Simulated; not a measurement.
# Cost against accuracy in the optics of TiSeS (model structure), part 2 of 2

How far do the settings move the optical read-outs of TiSeS (model structure)? The cell was made here by substitution or stacking, whether or not such a phase is known.

DFT, PBE, plane-wave PAW, default files, scalar-relativistic, independent-particle optical response without local fields.

So far. Step 4 (Functional LDA): The strongest peak goes from 1.28 to 1.22 eV, at about the same cost.

### 6. Functional PBEsol

Against step 3, at the same geometry, the functional changes.

This step: DFT, PBEsol, plane-wave PAW, default files, scalar-relativistic, independent-particle optical response without local fields.

input.yaml reads:

```yaml
crystal:
  lattice:
    - [3.4735680041, 2.8e-09, 0.0]
    - [-1.7367840045, 3.0081981319, 0.0]
    - [0.0, 0.0, 29.7027904747]
  atoms:
    - { symbol: Se, position: [0.6666666667, 0.3333333333, 0.368824239] }
    - { symbol: Ti, position: [0.0, 0.0, 0.3140351722] }
    - { symbol: S, position: [0.3333333333, 0.6666666667, 0.2689451011] }
  periodic: [true, true, false]
kpoints:
  mp_grid: { grid: [12, 12, 1] }
scf:
  occupations: { method: fermi_dirac, width: 0.05 }
hamiltonian:
  xc: pbesol
  pseudopotentials: { kind: paw }
output:
  optics:
    e_range: [0, 10]
    de: 0.05
    sigma: 0.1
    drude_damping: 0.03
    nscf_kmesh: { grid: [21, 21, 1] }
    bands: { spectra_wanted_up_to: 10 }
```

Total energies of two functionals don't compare.

On the command line:

```bash
$ dft run input.yaml --threads 4 --pin off --max-ram 8192MiB --backend cpu --events-out ev --progress --plain --runs-dir out
```

Numbers of over 12 decimals in the logs are rounded to 6 here.

The log of the run:

```text
[...]
Crystal: 3 atoms, lattice volume = 310.370 Å³
Basis set: ecut = 420 eV, 6045 PW (Γ)
Bands: 21, of which v1, the nominal top of the filled ones, is band 17 counted from 1 (16 counted from 0)
[...]
k-points: 19 of 144 (time reversal used)
[...]
SCF 1 converged in 11 iterations: F = -8786.670892 eV  dr2 = 7.49e-12
[...]
SCF converged after 11 iterations
Free energy (F): -8786.670892 eV
[...]
Fermi energy:    -5.524948 eV
[...]
(head of the table of spectra)
# intraband_term = drude
# n_periodic_directions = 2
[...]
# eps1_interband_at_0_completed(xx yy zz) = 15.147318 15.147318 2.604106
# k_sum = mesh_cells
# eps2_relative_error = 0.0014
# drude_weight_relative_error = 0.0063
# eps1_interband_at_0_relative_error = 0.0037
# f_sum_interband_n_eff(xx yy zz) = 17.349796 17.349796 17.618886
# f_sum_interband_n_eff_momentum_only(xx yy zz) = 17.028878 17.028878 17.332709
# fermi_ev = -5.495135
# fermi_mp_grid = 21 21 1
# fermi_mp_shift = 0 0 0
# occupation_method = fermi_dirac
# smearing_width_ev = 5e-2
# drude_damping_ev = 3e-2
[...]
# drude_plasma_energy_ev(xx yy zz) = 1.082225 1.082225 0.000000
# f_sum_intraband_n_eff(xx yy zz) = 0.263633 0.263633 0.000000
# f_sum_n_eff(xx yy zz) = 17.613429 17.613429 17.618886 of n_electrons = 34.000000
```

Wall time 25 s (4 threads of AMD EPYC 9R45, shared host); peak memory 1.9 GiB; 96 s of CPU time.

Read-outs, printed or worked out from the files:

* strongest absorbance peak: 1.250 eV
* peak absorbance: 18.77 %
* spectra valid up to: 15.78 eV
* electrons in the f-sum: 17.61

The absorbance of the free sheet has structure finer than the step of the table below, so its rows give means over 0.25 eV, whole bins alone (the curve runs from 0.3 to 10 eV). Peaks (eV: height): base run 1.300: 18.2, 3.850: 16.4, 5.500: 10.9, 7.650: 8.46; functional PBEsol 1.250: 18.8, 3.900: 16.1, 5.500: 10.9, 7.700: 9.29.

The runs together. The absorbance of the free sheet by photon energy; means over each step:

```csv
photon energy (eV),base run (%),functional PBEsol (%)
0.50,1.40,1.34
0.75,4.14,4.24
1.00,6.38,7.07
1.25,15.5,15.9
1.50,9.06,8.41
1.75,4.61,4.49
2.00,3.57,3.59
2.25,4.10,4.21
2.50,6.24,6.38
2.75,6.19,6.39
3.00,5.86,5.99
3.25,7.52,7.56
3.50,8.30,8.15
3.75,13.0,12.3
4.00,13.6,14.0
4.25,13.0,12.8
4.50,13.0,13.0
4.75,12.5,12.4
5.00,9.37,9.69
5.25,6.82,6.85
5.50,9.61,9.77
5.75,6.71,7.06
6.00,5.53,5.64
6.25,4.44,4.59
6.50,4.25,4.29
6.75,2.85,3.00
7.00,3.25,3.63
7.25,4.37,4.60
7.50,6.76,6.33
7.75,7.40,8.50
8.00,5.92,6.40
8.25,6.10,6.28
8.50,7.59,8.70
8.75,10.9,11.6
9.00,10.8,10.9
9.25,11.1,11.3
9.50,11.3,11.3
9.75,11.4,11.6
```

The strongest peak goes from 1.28 to 1.25 eV, at about the same cost.

### 7. Spin-orbit coupling

Does spin-orbit coupling matter here? It needs spinor wave functions, so it costs several times more.

This step: DFT, PBE, plane-wave PAW, default files, with spin-orbit coupling, independent-particle optical response without local fields.

input.yaml: that of step 6 with these lines changed.

```diff
@@ -15,4 +15,7 @@
 hamiltonian:
-  xc: pbesol
-  pseudopotentials: { kind: paw }
+  xc: pbe
+  pseudopotentials: { kind: paw_fr }
+magnetization:
+  noncollinear: true
+  spin_orbit: true
 output:
```

The log of the run:

```text
[...]
Crystal: 3 atoms, lattice volume = 310.370 Å³
Basis set: ecut = 420 eV, 6045 PW (Γ)
Bands: 42, of which v1, the nominal top of the filled ones, is band 34 counted from 1 (33 counted from 0)
[...]
k-points: 19 of 144 (time reversal used)
[...]
SCF 1 converged in 13 iterations: F = -8874.710763 eV  dr2 = 1.24e-12
[...]
SCF converged after 13 iterations
Magnetization: |M| = 0.0000 μB,  M = (+0.0000, +0.0000, +0.0000) μB
[...]
Free energy (F): -8874.710763 eV
[...]
Fermi energy:    -5.460004 eV
[...]
(head of the table of spectra)
# intraband_term = drude
# n_periodic_directions = 2
[...]
# eps1_interband_at_0_completed(xx yy zz) = 11.339089 11.339089 2.593132
# k_sum = mesh_cells
# eps2_relative_error = 0.0013
# drude_weight_relative_error = 0.0079
# eps1_interband_at_0_relative_error = 0.0037
# f_sum_interband_n_eff(xx yy zz) = 17.336537 17.336537 17.567466
# f_sum_interband_n_eff_momentum_only(xx yy zz) = 16.998272 16.998272 17.256102
# fermi_ev = -5.434888
# fermi_mp_grid = 21 21 1
# fermi_mp_shift = 0 0 0
# occupation_method = fermi_dirac
# smearing_width_ev = 5e-2
# drude_damping_ev = 3e-2
[...]
# drude_plasma_energy_ev(xx yy zz) = 1.010261 1.010261 0.000000
# f_sum_intraband_n_eff(xx yy zz) = 0.229737 0.229737 0.000000
# f_sum_n_eff(xx yy zz) = 17.566275 17.566275 17.567466 of n_electrons = 34.000000
```

The job ended after 3.4 min (4 threads; peak memory 3.9 GiB; 12 min of CPU time).

This step gave:

- strongest absorbance peak: 1.260 eV
- peak absorbance: 18.33 %
- bands summed: 101
- spectra valid up to: 15.65 eV
- program's estimate of the k-sum error in Im epsilon: 0.13 %
- electrons in the f-sum: 17.57

The absorbance of the free sheet has structure finer than the step of the table below, so its rows give means over 0.25 eV, whole bins alone (the curve runs from 0.3 to 10 eV). Peaks (eV: height): base run 1.300: 18.2, 3.850: 16.4, 5.500: 10.9, 7.650: 8.46; spin-orbit coupling 1.250: 18.3, 3.850: 14.7, 5.500: 10.3, 7.650: 8.41.

The runs together. Absorbance of the free sheet against photon energy; means over each step:

```csv
photon energy (eV),base run (%),spin-orbit coupling (%)
0.50,1.40,1.47
0.75,4.14,4.15
1.00,6.38,6.68
1.25,15.5,15.4
1.50,9.06,8.46
1.75,4.61,4.80
2.00,3.57,3.89
2.25,4.10,4.17
2.50,6.24,6.22
2.75,6.19,6.12
3.00,5.86,5.87
3.25,7.52,7.65
3.50,8.30,8.65
3.75,13.0,12.7
4.00,13.6,13.5
4.25,13.0,12.8
4.50,13.0,13.2
4.75,12.5,12.5
5.00,9.37,9.16
5.25,6.82,7.10
5.50,9.61,9.41
5.75,6.71,7.00
6.00,5.53,5.51
6.25,4.44,4.43
6.50,4.25,4.26
6.75,2.85,2.89
7.00,3.25,3.34
7.25,4.37,4.39
7.50,6.76,6.67
7.75,7.40,7.44
8.00,5.92,5.89
8.25,6.10,6.14
8.50,7.59,7.61
8.75,10.9,10.9
9.00,10.8,10.7
9.25,11.1,11.2
9.50,11.3,11.2
9.75,11.4,11.4
```

The strongest peak goes from 1.28 to 1.26 eV, at 8.1 times the base run's time.

### 8. Uniaxial strain, x -4.0 %

How does the response follow a deformation of the cell?

This step: DFT, PBE, plane-wave PAW, default files, scalar-relativistic, independent-particle optical response without local fields.

input.yaml: that of step 7 with these lines changed.

```diff
@@ -2,4 +2,4 @@
   lattice:
-    - [3.4735680041, 2.8e-09, 0.0]
-    - [-1.7367840045, 3.0081981319, 0.0]
+    - [3.3346252839, 2.8e-09, 0.0]
+    - [-1.6673126443, 3.0081981319, 0.0]
     - [0.0, 0.0, 29.7027904747]
@@ -16,6 +16,3 @@
   xc: pbe
-  pseudopotentials: { kind: paw_fr }
-magnetization:
-  noncollinear: true
-  spin_orbit: true
+  pseudopotentials: { kind: paw }
 output:
@@ -26,3 +23,3 @@
     drude_damping: 0.03
-    nscf_kmesh: { grid: [21, 21, 1] }
+    nscf_kmesh: { grid: [22, 22, 1] }
     bands: { spectra_wanted_up_to: 10 }
```

The log of the run:

```text
[...]
Crystal: 3 atoms, lattice volume = 297.955 Å³
Basis set: ecut = 420 eV, 5861 PW (Γ)
Bands: 21, of which v1, the nominal top of the filled ones, is band 17 counted from 1 (16 counted from 0)
[...]
k-points: 43 of 144 (time reversal used)
[...]
SCF 1 converged in 11 iterations: F = -8874.416522 eV  dr2 = 2.00e-12
[...]
SCF converged after 11 iterations
Free energy (F): -8874.416522 eV
[...]
Fermi energy:    -5.390181 eV
[...]
(head of the table of spectra)
# intraband_term = drude
# n_periodic_directions = 2
[...]
# eps1_interband_at_0_completed(xx yy zz) = 15.458327 10.453491 2.619496
# k_sum = mesh_cells
# eps2_relative_error = 0.0010
# drude_weight_relative_error = 0.0082
# eps1_interband_at_0_relative_error = 0.0062
# f_sum_interband_n_eff(xx yy zz) = 17.274571 17.343089 17.664292
# f_sum_interband_n_eff_momentum_only(xx yy zz) = 16.905689 17.003123 17.349460
# fermi_ev = -5.364519
# fermi_mp_grid = 22 22 1
# fermi_mp_shift = 0 0 0
# occupation_method = fermi_dirac
# smearing_width_ev = 5e-2
# drude_damping_ev = 3e-2
[...]
# drude_plasma_energy_ev(xx yy zz) = 1.358699 1.193887 0.000000
# f_sum_intraband_n_eff(xx yy zz) = 0.398917 0.308008 0.000000
# f_sum_n_eff(xx yy zz) = 17.673488 17.651097 17.664292 of n_electrons = 34.000000
```

The job ended after 48 s (4 threads; peak memory 3.1 GiB; 3.1 min of CPU time).

Numbers from this step:

| Item | Value |
| --- | --- |
| strongest absorbance peak | 4.074 eV |
| peak absorbance | 16.78 % |
| bands summed | 51 |
| spectra valid up to | 15.87 eV |
| program's estimate of the k-sum error in Im epsilon | 0.1 % |
| electrons in the f-sum | 17.67 |

The atoms keep their fractional positions in the strained cell; they aren't relaxed.

The strongest peak, at 1.28 eV before, now lies at 4.07 eV, at 1.9 times the base run's time.

### 9. The ladder

Missteps, static runs and runs along another axis are left out of this table.

Times are for 4 threads of AMD EPYC 9R45, shared host. The series side by side:

| no. | run | strongest absorbance peak (eV) | time | memory (GiB) |
| --- | --- | --- | --- | --- |
| 1 | spectrum | 1.275 | 25 s | 1.9 |
| 2 | functional LDA | 1.216 | 26 s | 1.9 |
| 3 | functional PBEsol | 1.250 | 25 s | 1.9 |
| 4 | spin-orbit coupling | 1.260 | 3.4 min | 3.9 |
| 5 | uniaxial strain, x -4.0 % | 4.074 | 48 s | 3.1 |

### 10. What came out

* strongest absorbance peak: 1.28 eV
* peak absorbance: 18.5 %

In the base run the highest peak of the absorbance, the carriers’ rise at the lowest energies apart, is 18.5 % of normally incident light, at 1.28 eV (E ∥ x, up to 10 eV). The carriers' damping of 0.03 eV is typed, not computed; it shapes the response at the lowest energies. The run has no spin polarisation; magnetic order or correlation, untested here, could change the spectrum. In the base run the cell is 29.7 Å high, and the in-plane polarisability is (ε − 1) times that height over 4π; a run in another cell uses its own height. The Fermi-Dirac width of 0.05 eV acts as an electron temperature of 580 K in the carriers' term.

[Logs are printed without paths, hosts, clocks, repeated set-up lines and the standing remarks that a program may print on its own settings, such as how far it seeks lower states.]

[Hosts, paths, dates, database ids (printed as entryN), source tags and the programs' standing remarks are cut or masked in the printed files.]
